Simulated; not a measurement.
## Si2Ni (Fm-3m): optical mode 1 T1u to Eu pair part against strain, fitted and tested on a withheld row

System: Si2Ni (Fm-3m), 2 Si and 1 Ni in the cell. From the study “Si2Ni (Fm-3m) under uniaxial strain along [001]”.

Method: DFT PBEsol, scalar-relativistic, plane waves, PAW; PAW set soft_1. Settings shared by all rows: cutoff 420 eV. These are harmonic frequencies at zero temperature: anharmonic shifts, linewidths and thermal expansion are left out. The runs are without spin polarisation, although Ni often carries a moment. The PAW files were made for PBE; the program adapts parts of them to the functional of the run, but their partial waves stay those of PBE, an approximation that was not tested in this session. Only the zone centre was solved, so an instability at another wavevector cannot show here.

Optical modes are counted from below at rest and tracked from member to member by their patterns, and modes that stay within 0.3 cm⁻¹ of each other stand once; the edges not held and the atoms are relaxed in each cell; all runs use 16×16×16 k points and Methfessel-Paxton smearing of 0.2 eV.

Computed values, one withheld:

| strain (%) | optical mode 1 T1u to Eu pair part (cm⁻¹) |
| --- | --- |
| -4 | 316.66 |
| -3 | 315.26 |
| -2 | 313.81 |
| -1 | 312.30 |
| 0 | 310.75 |
| 1 | 308.95 |
| 2 | 306.92 |
| 3 | ? |
| 4 | 302.10 |

**Question.** Choose a law, fit it, and give the withheld optical mode 1 T1u to Eu pair part (strain = 3 %).

**Law.** A mode that keeps its pattern shifts smoothly with strain, linearly at first; a cubic holds the slope and its change. In symbols, ω = c0 + c1 x + c2 x² + c3 x³, x in %, with optical mode 1 T1u to Eu pair part in cm⁻¹.

**Fit.** Least squares on 8 rows gives c0 = 310.716, c1 = -1.6853, c2 = -0.083588 and c3 = -0.0084636.

| strain (%) | computed | fit | computed − fit |
| --- | --- | --- | --- |
| -4 | 316.66 | 316.661 | -0.001 |
| -3 | 315.26 | 315.248 | 0.012 |
| -2 | 313.81 | 313.820 | -0.010 |
| -1 | 312.30 | 312.326 | -0.026 |
| 0 | 310.75 | 310.716 | 0.034 |
| 1 | 308.95 | 308.939 | 0.011 |
| 2 | 306.92 | 306.943 | -0.023 |
| 4 | 302.10 | 302.096 | 0.004 |

At zero strain the mode shifts by -1.69 cm⁻¹, or -0.542 %, for each percent of strain.

**Prediction.** At strain = 3 % the law predicts 304.679 cm⁻¹. The computed value is 304.62 cm⁻¹, 0.059 below the prediction (under 0.1 % of it). The row lies between fitted rows, so this is an interpolation. The miss is 3.2 times the rms residual of the fit, 0.019.

Measured cost of this study's runs, whether or not they are used above (PBEsol, Si2Ni, 3 atoms, cutoff 420 eV), all on 4 threads of Arm Neoverse V2, shared host:

| run | k-mesh | runs | wall time |
| --- | --- | --- | --- |
| cell relaxation | 14×14×14 | 1 | 4.2 s |
| cell relaxation | 16×16×16 | 9 | 5.1 to 14 s each |
| DFPT phonons | 16×16×16 | 9 | 16 to 43 s each |

[Hosts, paths, dates, database ids (printed as entryN), source tags and the programs' standing remarks are cut or masked in the printed files.]
